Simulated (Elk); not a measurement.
## Which kernel shows the exciton? All-electron spectra of TlCl (Pm-3m)

Can a cheap TDDFT kernel stand in for the Bethe-Salpeter equation in TlCl (Pm-3m)?

Method: PBE with a scissors shift, linear response and BSE, all-electron APW+lo, in Elk 11.2.3 (patched build).

The database entry behind the starting cell differs from later determinations by our own check (0.1 to 0.3 % short, probably kX units), so it need not match the best structure at ambient conditions.

## Step 1: Set-up

Symmetry: Pm-3m, No. 221, cubic system. The conventional cell has a = 3.834 Å, b = 3.834 Å, c = 3.834 Å, α = 90.00°, β = 90.00°, γ = 90.00°. Nearest to Tl lie 8 Cl at 3.32 Å. Cl has 8 Tl at 3.32 Å nearest. Farther neighbours and most contacts between anions are not listed.

The cell and positions come from the Crystallography Open Database and are kept as given unless a step says otherwise. Spin-orbit coupling is left out unless a step names it.

## Step 2: Ground state

The input, elk.in:

```
tasks
  0

xctype
  20

rgkmax
  8.5

gmaxvr
  18.0

lmaxapw
  10

lmaxo
  8

nxlo
  2

lorbcnd
  .true.

autolinengy
  .true.

tshift
  .false.

ngridk
  6 6 6

swidth
  0.0005

maxscl
  80

sppath
  './'

avec
  7.2452099618 0.0000000000 0.0000000000
  0.0000000000 7.2452099618 0.0000000000
  0.0000000000 0.0000000000 7.2452099618

atoms
  2
  'Tl.in'
  1
  0.0000000000 0.0000000000 0.0000000000
  'Cl.in'
  1
  0.5000000000 0.5000000000 0.5000000000
```

On the command line:

```bash
OMP_NUM_THREADS=4 elk > log
```

Numbers of over 12 decimals in the logs are rounded to 6 here.

Output:

```text
┌─────────────────────────┐
│ Elk code version 11.2.3 │
└─────────────────────────┘

All units are atomic (Hartree, Bohr, etc.)

┌─────────────────────────────────────────────────┐
│ Ground-state run starting from atomic densities │
└─────────────────────────────────────────────────┘

Lattice vectors :
   7.245209962       0.000000000       0.000000000
   0.000000000       7.245209962       0.000000000
   0.000000000       0.000000000       7.245209962

Reciprocal lattice vectors :
  0.8672192166       0.000000000       0.000000000
   0.000000000      0.8672192166       0.000000000
   0.000000000       0.000000000      0.8672192166

Unit cell volume      :    380.3232948
Brillouin zone volume :   0.6522088361

Muffin-tin inner radius fraction :   0.1000000000E-01

Nuclei treated as point charges

Species : 1 (Tl)
 parameters loaded from : Tl.in
 name : thallium
 nuclear charge    :   -81.00000000
 electronic charge :    81.00000000
 atomic mass :    372567.9643
 muffin-tin radius :    2.800000000
 number of radial points in muffin-tin :   1393
 inner part over the whole radius :   0.9893942913E-02
 number on inner part of muffin-tin    :   1000
 approximate nuclear radius :   0.1043008296E-03
 number of mesh points to nuclear radius :    525
 atomic positions (lattice), magnetic fields (Cartesian) :
  1 :   0.00000000  0.00000000  0.00000000    0.00000000  0.00000000  0.00000000

Species : 2 (Cl)
 parameters loaded from : Cl.in
 name : chlorine
 nuclear charge    :   -17.00000000
 electronic charge :    17.00000000
 atomic mass :    64626.86550
 muffin-tin radius :    2.200000000
 number of radial points in muffin-tin :    793
 inner part over the whole radius :   0.9992010025E-02
 number on inner part of muffin-tin    :    555
 approximate nuclear radius :   0.6305718926E-04
 number of mesh points to nuclear radius :    253
 atomic positions (lattice), magnetic fields (Cartesian) :
  1 :   0.50000000  0.50000000  0.50000000    0.00000000  0.00000000  0.00000000

Total number of atoms per unit cell :    2
Total muffin-tin volume :    136.5545607
 ratio of muffin-tin to unit cell volume :   0.3590486372

Spin treatment :
 spin-unpolarised

Number of Bravais lattice symmetries :   48
Number of crystal symmetries         :   48
Crystal has inversion symmetry
Real symmetric eigensolver will be used

k-point grid :      6     6     6
k-point offset :    0.000000000       0.000000000       0.000000000
k-point set is reduced with full crystal symmetry group
Total number of k-points :       20

Muffin-tin radius times maximum |G+k| :    8.500000000
 using average radius
Maximum |G+k| for APW functions       :    3.400000000
Maximum (1/2)|G+k|²                   :    5.780000000
Maximum |G| for potential and density :    18.00000000
Constant for pseudocharge density :   13
 order of it for each species :   20  20
[...]
└─────────────────┘

Energies :
 Fermi                       :    -0.45239280342103E-01
 sum of occupied eigenvalues :     -12801.159426632
 electron kinetic            :      23977.975861860
 core electron kinetic       :      23729.538339112
 Coulomb                     :     -44318.417598473
 Coulomb potential           :     -36239.449279222
 nuclear-nuclear             :     -1493.6778581999
 electron-nuclear            :     -49431.308860469
 Hartree                     :      6606.5691201956
 Madelung                    :     -26198.692958862
 xc potential                :     -539.68600926930
 exchange                    :     -404.53580401281
 correlation                 :     -5.633189
 electron entropic           :    -0.10219805120047E-11
 total energy                :     -20750.610730064

Difference between fixed linearisation and Fermi energies (dlefe) :  -0.2172660748

Density of states at Fermi energy :   0.1999720066E-06
 (states/Hartree/unit cell)

Estimated indirect band gap :   0.9330748179E-01
 from k-point 4 to k-point 4
Estimated direct band gap   :   0.9330748179E-01
 at k-point 4

Charges :
 core                        :    72.00000000
 valence                     :    26.00000000
 interstitial                :    2.917401260
 muffin-tins (core leakage)
  species : 1 (Tl)
   atom 1                    :    79.23345766     (  0.3743468917E-04)
  species : 2 (Cl)
   atom 1                    :    15.84914108     (  0.1469706931E-04)
 total in muffin-tins        :    95.08259874
 total calculated charge     :    97.99999246
 total charge                :    98.00000000
 error                       :   0.7538825358E-05

[... loops left out ...]

┌──────────────────┐
│ Loop number : 16 │
└──────────────────┘

Energies :
 Fermi                       :     0.96284101324180E-01
 sum of occupied eigenvalues :     -12791.888229630
 electron kinetic            :      23979.092968312
 core electron kinetic       :      23729.444390132
 Coulomb                     :     -44319.076810679
 Coulomb potential           :     -36234.604435718
 nuclear-nuclear             :     -1493.6778581999
 electron-nuclear            :     -49436.903109321
 Hartree                     :      6611.5041568424
 Madelung                    :     -26201.774592820
 xc potential                :     -536.37676222519
 exchange                    :     -404.52699812804
 correlation                 :     -5.635511
 electron entropic           :    -0.10219805719644E-11
 total energy                :     -20750.146351580

Difference between fixed linearisation and Fermi energies (dlefe) :  -0.2463201611

Density of states at Fermi energy :   0.1999720066E-06
 (states/Hartree/unit cell)

Estimated indirect band gap :   0.7652766038E-01
 from k-point 4 to k-point 4
Estimated direct band gap   :   0.7652766038E-01
 at k-point 4

Charges :
 core                        :    72.00000000
 valence                     :    26.00000000
 interstitial                :    2.982307639
 muffin-tins (core leakage)
  species : 1 (Tl)
   atom 1                    :    79.38934645     (  0.3635340511E-04)
  species : 2 (Cl)
   atom 1                    :    15.62834591     (  0.1507030019E-04)
 total in muffin-tins        :    95.01769236
 total calculated charge     :    97.99999193
 total charge                :    98.00000000
 error                       :   0.8070649926E-05

┌──────────────────────────────┐
│ Self-consistent loop stopped │
└──────────────────────────────┘

Wrote STATE.OUT
```

Run time: 14 s. Hardware: 4 threads of Arm Neoverse V1, shared host; peak memory 0.18 GiB; 40 s of CPU time.

Gap 2.08 eV, least direct gap 2.08 eV on this mesh.

## Step 3: TB09 potential

The TB09 potential is fitted to give wider gaps than a GGA at the cost of a density functional; the difference of the two least direct gaps sets the scissors shift.

elk.in, as its differences from that of step 2:

```diff
@@ -4,3 +4,3 @@
 xctype
-  20
+  100 208 12
 
@@ -18,9 +18,3 @@
 
-nxlo
-  2
-
 lorbcnd
-  .true.
-
-autolinengy
   .true.
@@ -37,3 +31,12 @@
 maxscl
-  80
+  35
+
+mixtype
+  3
+
+epspot
+  1.e-5
+
+epsengy
+  1.0
```

On the command line:

```bash
OMP_NUM_THREADS=4 elk > log
```

Output:

```text
┌─────────────────────────┐
│ Elk code version 11.2.3 │
└─────────────────────────┘

All units are atomic (Hartree, Bohr, etc.)

┌─────────────────────────────────────────────────┐
│ Ground-state run starting from atomic densities │
└─────────────────────────────────────────────────┘

Lattice vectors :
   7.245209962       0.000000000       0.000000000
   0.000000000       7.245209962       0.000000000
   0.000000000       0.000000000       7.245209962

Reciprocal lattice vectors :
  0.8672192166       0.000000000       0.000000000
[...]
valence                     :    26.00000000
 interstitial                :    2.833790590
 muffin-tins (core leakage)
  species : 1 (Tl)
   atom 1                    :    79.38830993     (  0.3668966570E-04)
  species : 2 (Cl)
   atom 1                    :    15.77789948     (  0.1399901118E-04)
 total in muffin-tins        :    95.16620941
 total calculated charge     :    97.99999880
 total charge                :    98.00000000
 error                       :   0.1204160071E-05

Tran-Blaha '09 constant c :    1.297590063

┌──────────────────────────────┐
│ Self-consistent loop stopped │
└──────────────────────────────┘

Wrote STATE.OUT
[key lines of the parts left out:]
total energy                :     -20339.519492115
```

Elapsed: 68 s, on 4 threads; peak memory 0.22 GiB.

Gap 3.09 eV, least direct gap 3.09 eV on this mesh. The potential's own target was not met, but the gap had settled. The shift taken is 1.012 eV.

## Step 4: Shifted mesh for spectra

Spectra converge faster on a mesh shifted off the symmetry points, so the states are solved again there.

elk.in, as its differences from that of step 3:

```diff
@@ -4,3 +4,3 @@
 xctype
-  100 208 12
+  20
 
@@ -18,3 +18,9 @@
 
+nxlo
+  2
+
 lorbcnd
+  .true.
+
+autolinengy
   .true.
@@ -25,3 +31,3 @@
 ngridk
-  6 6 6
+  4 4 4
 
@@ -31,12 +37,9 @@
 maxscl
-  35
+  80
 
-mixtype
-  3
+vkloff
+  0.05 0.15 0.25
 
-epspot
-  1.e-5
-
-epsengy
-  1.0
+nempty
+  10
```

On the command line:

```bash
OMP_NUM_THREADS=4 elk > log
```

Output:

```text
┌─────────────────────────┐
│ Elk code version 11.2.3 │
└─────────────────────────┘

All units are atomic (Hartree, Bohr, etc.)

┌─────────────────────────────────────────────────┐
│ Ground-state run starting from atomic densities │
└─────────────────────────────────────────────────┘

Lattice vectors :
   7.245209962       0.000000000       0.000000000
   0.000000000       7.245209962       0.000000000
   0.000000000       0.000000000       7.245209962

Reciprocal lattice vectors :
  0.8672192166       0.000000000       0.000000000
[...]
Charges :
 core                        :    72.00000000
 valence                     :    26.00000000
 interstitial                :    2.981919481
 muffin-tins (core leakage)
  species : 1 (Tl)
   atom 1                    :    79.38930537     (  0.3635338471E-04)
  species : 2 (Cl)
   atom 1                    :    15.62877515     (  0.1507118321E-04)
 total in muffin-tins        :    95.01808052
 total calculated charge     :    97.99998135
 total charge                :    98.00000000
 error                       :   0.1865048509E-04

┌──────────────────────────────┐
│ Self-consistent loop stopped │
└──────────────────────────────┘

Wrote STATE.OUT
[key lines of the parts left out:]
total energy                :     -20750.146266333
```

Elapsed: 29 s, on 4 threads; peak memory 0.19 GiB.

Gap 2.35 eV, least direct gap 2.35 eV on this mesh.

## Step 5: Independent particles

The simplest spectrum: a sum over transitions, no local fields.

elk.in, as its differences from that of step 4:

```diff
@@ -1,3 +1,4 @@
 tasks
-  0
+  120
+  121
 
@@ -33,8 +34,2 @@
 
-swidth
-  0.0005
-
-maxscl
-  80
-
 vkloff
@@ -44,2 +39,20 @@
   10
+
+swidth
+  0.00551
+
+scissor
+  0.03717
+
+gmaxrf
+  2.5
+
+wplot
+  241 100 0
+  0.0 0.4444
+
+optcomp
+  1 1
+  2 2
+  3 3
```

On the command line:

```bash
OMP_NUM_THREADS=4 elk > log
```

Output:

```text
┌─────────────────────────────────┐
│ Elk code version 11.2.3 started │
└─────────────────────────────────┘

Info(readinput): the functional depends on the density's gradient
 muffin-tin radial points multiplied by    2.00000
 (not where nrmtscf is given)

┌────────────────────┐
│ Current task : 120 │
└────────────────────┘

Info(genpmat): 1 of 64 k-points
Info(genpmat): 2 of 64 k-points
[... further progress lines ...]

Info(writepmat):
 momentum matrix elements written to file PMAT.OUT

┌────────────────────┐
│ Current task : 121 │
└────────────────────┘
Info(dielectric): 2 of 64 k-points
Info(dielectric): 3 of 64 k-points
[... further progress lines ...]

Info(dielectric):
 dielectric tensor written to EPSILON_ij.OUT
 optical conductivity written to SIGMA_ij.OUT
 for components
  i = 1, j = 1
  i = 2, j = 2
  i = 3, j = 3

┌──────────────────┐
│ Elk code stopped │
└──────────────────┘
```

Run time: 2.3 s. Hardware: 4 threads; peak memory 0.14 GiB; 7.7 s of CPU time.

ε(0) = 5.13, tallest peak 12.8 at 6.17 eV.

## Step 6: RPA with local fields

Local fields come in through the Hartree kernel.

elk.in, as its differences from that of step 5:

```diff
@@ -1,4 +1,3 @@
 tasks
-  120
-  121
+  320
 
@@ -47,3 +46,3 @@
 gmaxrf
-  2.5
+  1.5
 
@@ -57,2 +56,5 @@
   3 3
+
+fxctype
+  1
```

On the command line:

```bash
OMP_NUM_THREADS=4 elk > log
```

Output:

```text
┌─────────────────────────────────┐
│ Elk code version 11.2.3 started │
└─────────────────────────────────┘

Info(readinput): the functional depends on the density's gradient
 muffin-tin radial points multiplied by    2.00000
 (not where nrmtscf is given)

┌────────────────────┐
│ Current task : 320 │
└────────────────────┘
Info(tddftlr): 1 of 64 k-points
Info(tddftlr): 2 of 64 k-points
[... further progress lines ...]

Info(tddftlr):
 Dielectric tensor written to EPSILON_TDDFT_ij.OUT
 Inverse written to EPSINV_TDDFT_ij.OUT
 Macroscopic part written to EPSM_TDDFT_ij.OUT
 for components
  i = 1, j = 1
  i = 2, j = 2
  i = 3, j = 3

 Faraday angle parameters Δδ and Δβ written to FARADAY.OUT
 MOKE Kerr angle written to KERR_TDDFT.OUT
 Magnetic linear dichroism (MLD) spectrum written to MLD.OUT

 Note that the q-vector is zero and therefore the head of the
 tensor is a 3 × 3 matrix and the wings are 3 × ngrf matrices

┌──────────────────┐
│ Elk code stopped │
└──────────────────┘
```

Run time: 5.8 s. Hardware: 4 threads; peak memory 0.14 GiB; 21 s of CPU time.

ε(0) = 4.49, tallest peak 10.2 at 6.22 eV.

## Step 7: Bootstrap kernel

The bootstrap kernel is long-ranged and tied to the screening, and can bind an exciton.

elk.in, as its differences from that of step 6:

```diff
@@ -58,3 +58,3 @@
 fxctype
-  1
+  210
```

On the command line:

```bash
OMP_NUM_THREADS=4 elk > log
```

Output:

```text
┌─────────────────────────────────┐
│ Elk code version 11.2.3 started │
└─────────────────────────────────┘

Info(readinput): the functional depends on the density's gradient
 muffin-tin radial points multiplied by    2.00000
 (not where nrmtscf is given)

┌────────────────────┐
│ Current task : 320 │
└────────────────────┘
Info(tddftlr): 1 of 64 k-points
Info(tddftlr): 2 of 64 k-points
[... further progress lines ...]
Info(tddftlr): done 10 bootstrap iterations
 head of matrix v⁻¹⸍² f_xc v⁻¹⸍² :   0.1625936297
  multiplied by -4π gives α :   -2.043211811

Info(tddftlr):
 Dielectric tensor written to EPSILON_TDDFT_ij.OUT
 Inverse written to EPSINV_TDDFT_ij.OUT
 Macroscopic part written to EPSM_TDDFT_ij.OUT
 for components
  i = 1, j = 1
  i = 2, j = 2
  i = 3, j = 3

 Faraday angle parameters Δδ and Δβ written to FARADAY.OUT
 MOKE Kerr angle written to KERR_TDDFT.OUT
 Magnetic linear dichroism (MLD) spectrum written to MLD.OUT

 Note that the q-vector is zero and therefore the head of the
 tensor is a 3 × 3 matrix and the wings are 3 × ngrf matrices

┌──────────────────┐
│ Elk code stopped │
└──────────────────┘
```

Elapsed: 5.8 s, on 4 threads; peak memory 0.14 GiB; 21 s of CPU time.

ε(0) = 5.07, tallest peak 11.3 at 6.07 eV.

## Step 8: Adiabatic LDA kernel

A local kernel lacks the 1/q² term that binds excitons in a solid.

elk.in, as its differences from that of step 7:

```diff
@@ -58,3 +58,3 @@
 fxctype
-  210
+  3
```

On the command line:

```bash
OMP_NUM_THREADS=4 elk > log
```

Output:

```text
┌─────────────────────────────────┐
│ Elk code version 11.2.3 started │
└─────────────────────────────────┘

Info(readinput): the functional depends on the density's gradient
 muffin-tin radial points multiplied by    2.00000
 (not where nrmtscf is given)

┌────────────────────┐
│ Current task : 320 │
└────────────────────┘
Info(tddftlr): 1 of 64 k-points
Info(tddftlr): 2 of 64 k-points
[... further progress lines ...]

Info(tddftlr):
 Dielectric tensor written to EPSILON_TDDFT_ij.OUT
 Inverse written to EPSINV_TDDFT_ij.OUT
 Macroscopic part written to EPSM_TDDFT_ij.OUT
 for components
  i = 1, j = 1
  i = 2, j = 2
  i = 3, j = 3

 Faraday angle parameters Δδ and Δβ written to FARADAY.OUT
 MOKE Kerr angle written to KERR_TDDFT.OUT
 Magnetic linear dichroism (MLD) spectrum written to MLD.OUT

 Note that the q-vector is zero and therefore the head of the
 tensor is a 3 × 3 matrix and the wings are 3 × ngrf matrices

┌──────────────────┐
│ Elk code stopped │
└──────────────────┘
```

Run time: 8.2 s. Hardware: 4 threads; peak memory 0.14 GiB.

ε(0) = 4.68, tallest peak 10.9 at 6.22 eV.

## Step 9: Inverse dielectric matrix

The static inverse dielectric matrix screens the electron-hole attraction in the next steps.

elk.in, as its differences from that of step 8:

```diff
@@ -1,3 +1,3 @@
 tasks
-  320
+  180
 
@@ -46,3 +46,3 @@
 gmaxrf
-  1.5
+  2.5
 
@@ -56,5 +56,2 @@
   3 3
-
-fxctype
-  3
```

On the command line:

```bash
OMP_NUM_THREADS=4 elk > log
```

Output:

```text
┌─────────────────────────────────┐
│ Elk code version 11.2.3 started │
└─────────────────────────────────┘

Info(readinput): the functional depends on the density's gradient
 muffin-tin radial points multiplied by    2.00000
 (not where nrmtscf is given)

┌────────────────────┐
│ Current task : 180 │
└────────────────────┘

Info(epsinv): 1 of 10 q-points
Info(epsinv): 2 of 10 q-points
[... further progress lines ...]

Info(writeepsinv):
 inverse RPA dielectric function, ϵ⁻¹(G,G',q,w), written to EPSINV.OUT

┌──────────────────┐
│ Elk code stopped │
└──────────────────┘
```

The job ended after 1.8 min (4 threads; peak memory 0.15 GiB; 7.2 min of CPU time).

(Continued in part 2 of 2.)

[Paths, hosts, dates, memory and timing lines, banners, echoed tables and standing remarks are left out of the program output.]

[Logs are printed without paths, hosts, clocks, repeated set-up lines and the standing remarks that a program may print on its own settings, such as how far it seeks lower states.]

[Runs of the session that timed out or met a known fault of the program may be left out.]

[Hosts, paths, dates, database ids (printed as entryN), source tags and the programs' standing remarks are cut or masked in the printed files.]
